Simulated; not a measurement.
An input for the program (P2Ru (Pnnm)):

```yaml
crystal:
  lattice:
    - [5.1169, 0.0, 0.0]
    - [0.0, 5.8915, 0.0]
    - [0.0, 0.0, 2.8709]
  atoms:
    - { symbol: P, position: [0.1617, 0.3727, 0.0] }
    - { symbol: P, position: [0.8383, 0.6273, 0.0] }
    - { symbol: P, position: [0.6617, 0.1273, 0.5] }
    - { symbol: P, position: [0.3383, 0.8727, 0.5] }
    - { symbol: Ru, position: [0.0, 0.0, 0.0] }
    - { symbol: Ru, position: [0.5, 0.5, 0.5] }
kpoints:
  mp_grid: { grid: [2, 2, 4] }
  band_path:
    path:
      - [0.0, 0.0, 0.0]
      - [0.5, 0.0, 0.0]
      - [0.5, 0.5, 0.0]
      - [0.0, 0.5, 0.0]
      - [0.0, 0.0, 0.5]
      - [0.5, 0.0, 0.5]
      - [0.5, 0.5, 0.5]
      - [0.0, 0.5, 0.5]
      - [0.0, 0.0, 0.25]
      - [0.0, 0.25, 0.25]
    npoints: 1
hamiltonian:
  xc: hse06
  pseudopotentials: { kind: paw_fr, paw: { folder: soft_1 } }
scf:
  occupations: { method: fermi_dirac, width: 0.02 }
  n_extra_bands: 12
magnetization:
  noncollinear: true
  spin_orbit: true
output:
  eigenvalues: true
  write_density: true
  write_potential: true
  elf: true
  volumetric_format: npy
```

```sh
dft run input.yaml --threads 2 --pin off --max-ram 92160MiB --backend cuda --events-out ev --progress --plain --runs-dir out --devices 1 --max-vram 13GiB
```

**Question.** How long will it take on 1 × NVIDIA H100 80GB HBM3 (shared by 6 runs) with 2 threads of AMD EPYC 7R13 (Zen 3), shared host, and how much memory?

It took 53 s; on shared hardware allow 26 s to 1.8 min. Peak host memory was 1.5 GiB. The sizes that set the cost: 1671 plane waves a state, 12 irreducible k points and 18 SCF cycles.

Exact exchange couples every pair of k points and filled bands, so it costs far more than a semilocal run.

[Paths, hosts, dates, memory and timing lines, banners, echoed tables and standing remarks are left out of the program output.]

[Logs are printed without paths, hosts, clocks, repeated set-up lines and the standing remarks that a program may print on its own settings, such as how far it seeks lower states.]

[Runs of the session that timed out or met a known fault of the program may be left out.]

[Cells called generated may have been cut or substituted from an entry of the Crystallography Open Database or the Materials Project.]

[Hosts, paths, dates, database ids (printed as entryN), source tags and the programs' standing remarks are cut or masked in the printed files.]
